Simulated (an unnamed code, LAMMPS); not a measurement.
# Settings and their price: glassy 68P2O5-32SrO (mol %) (103 atoms)

Density of this cell: 2.84 g/cm³. The cell holds 103 atoms: 26 P, 6 Sr and 71 O. Cell: a = 11.299 Å, b = 11.299 Å, c = 11.299 Å, α = 90.0°, β = 90.0°, γ = 90.0°. 103 atoms (26 P, 6 Sr, 71 O) placed at random at 2.76 g/cm³, melted at 4000 K for 10 ps at fixed volume with the Morse and Coulomb pair potential with partial charges (Pedone, Malavasi, Menziani, Cormack and Segre, J. Phys. Chem. B 110, 11780 (2006)). Quenched from 4000 K to 300 K at 50 K/ps and fixed volume, held 10 ps at zero pressure.

Geometry: as built.

Reference run: Kohn-Sham DFT, PBE, PAW (set soft_2), plane waves (unnamed code), cutoff 420 eV, Γ point, gaussian smearing of 0.05 eV.

- r.m.s. force component: 1.683 eV/Å
- pressure: 1.942 GPa
- gap (highest filled to lowest empty level): 0.71 eV
- SCF cycles: 11
- time: 15 s on 8 threads of Arm Neoverse V2, shared host

**Question.** The same geometry is run again with each of these changes. How far do the results move, and how long does each run take?
- cutoff 500 eV
- support functions low
- norm-conserving potentials (1240 eV)
- cutoff 350 eV
- functional BLYP
- r2SCAN+rVV10 (500 eV)
- scf.mixing.algorithm = "anderson", scf.mixing.beta = 0.1, scf.mixing.ndim = 16 and total_charge = 1

Each row is set against the plane-wave reference (Kohn-Sham DFT, PBE, PAW (set soft_2), plane waves; r.m.s. force component 1.68 eV/Å). Energies are set beside the reference only for runs with its functional, potentials and electron count. The program adds a Pulay correction for the finite basis to its stress, so pressure follows the cutoff otherwise than in a code without one. Times are for 8 threads of Arm Neoverse V2, shared host. The reference's time includes grids, which some other runs skip.

| run | Δ force, r.m.s. (meV/Å) | share of r.m.s. force (%) | Δ energy (meV/atom) | Δ pressure (GPa) | Δ gap (eV) | cycles | time | host memory (GiB) |
| --- | --- | --- | --- | --- | --- | --- | --- | --- |
| reference | - | - | - | - | - | 11 | 15 s | 2.0 |
| cutoff 500 eV | 1.08 | 0.064 | -3.51 | 0.0176 | 0.0011 | 11 | 18 s | 2.5 |
| support functions low | 1.28 | 0.0759 | -5.40 | 0.0113 | 6.0e-4 | 13 | 89 s | 4.1 |
| norm-conserving potentials (1240 eV) | 15.1 | 0.896 | - | 0.0436 | -0.0187 | 13 | 61 s | 7.2 |
| cutoff 350 eV | 7.11 | 0.422 | 57.9 | -0.106 | -0.0085 | 11 | 12 s | 1.6 |
| functional BLYP | 34.1 | 2.03 | - | 1.47 | 0.0471 | 11 | 14 s | 2.0 |
| r2SCAN+rVV10 (500 eV) | 229 | 13.6 | - | -6.06 | 0.581 | 11 | 78 s | 5.2 |
| scf.mixing.algorithm = "anderson", scf.mixing.beta = 0.1, scf.mixing.ndim = 16 and total_charge = 1 | 244 | 14.5 | - | - | - | 58 | 33 s | 2.0 |

Among the changes of functional, dispersion, potentials or spin set against this reference, r2SCAN+rVV10 (500 eV) moves the forces most, by 229 meV/Å r.m.s. (14 %). Among numerical settings the force difference runs from 1.1 meV/Å (cutoff 500 eV) to 7.1 meV/Å (cutoff 350 eV). At 103 atoms the run with support functions low takes roughly 5.8 times the time of plane waves (whose run also made extra analyses, so the like-for-like ratio is larger), in 13 SCF cycles against 11. Differences between support functions and plane waves include what basis error the plane-wave run still has. 

[Hosts, paths, dates, database ids (printed as entryN), source tags and the programs' standing remarks are cut or masked in the printed files.]
